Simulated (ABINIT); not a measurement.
An input for ABINIT 10.8.3 (Mg2Si (Fm-3m)):

```
acell 3*1.0 Angstrom
rprim 
  -0.000000000000 3.175000000000 3.175000000000
  3.175000000000 -0.000000000000 3.175000000000
  3.175000000000 3.175000000000 -0.000000000000
ntypat 2
znucl 12 14
natom 3
typat 1 1 2
xred 
  0.250000000000 0.250000000000 0.250000000000
  0.750000000000 0.750000000000 0.750000000000
  0.000000000000 0.000000000000 0.000000000000
pp_dirpath "pseudos"
pseudos "Mg.upf, Si.upf"
ecut 38
ngkpt 4 4 4
nshiftk 1
shiftk 0 0 0
kptopt 1
chksymbreak 0
irdden 1
istwfk *1
nband 260
prtvol 0
optdriver 6
gwr_task "HDIAGO"
paral_kgb 0
occopt 1
indata_prefix "in"
outdata_prefix "out"
tmpdata_prefix "tmp"
```

```sh
OMP_NUM_THREADS=1 mpirun -n 8 abinit run.abi > log
```

How long will it take on 8 MPI ranks of Arm Neoverse V2, shared host, and how much memory?

It took 97 s; on shared hardware allow 49 s to 3.2 min. Peak host memory was 10 GiB.

[Paths, hosts, dates, memory and timing lines, banners, echoed tables and standing remarks are left out of the program output.]

[Logs are printed without paths, hosts, clocks, repeated set-up lines and the standing remarks that a program may print on its own settings, such as how far it seeks lower states.]

[Runs of the session that timed out or met a known fault of the program may be left out.]

[Hosts, paths, dates, database ids (printed as entryN), source tags and the programs' standing remarks are cut or masked in the printed files.]

[G0W0 gaps are taken among the corrected bands and points alone; a level outside them can change the order at an edge.]

[Where the unnamed code stands beside ABINIT at settings called matched, ABINIT's density can come from a denser mesh and the files from another edition; pairs whose starting gaps differed by over 0.03 eV were left out, so agreement reads better than it is.]
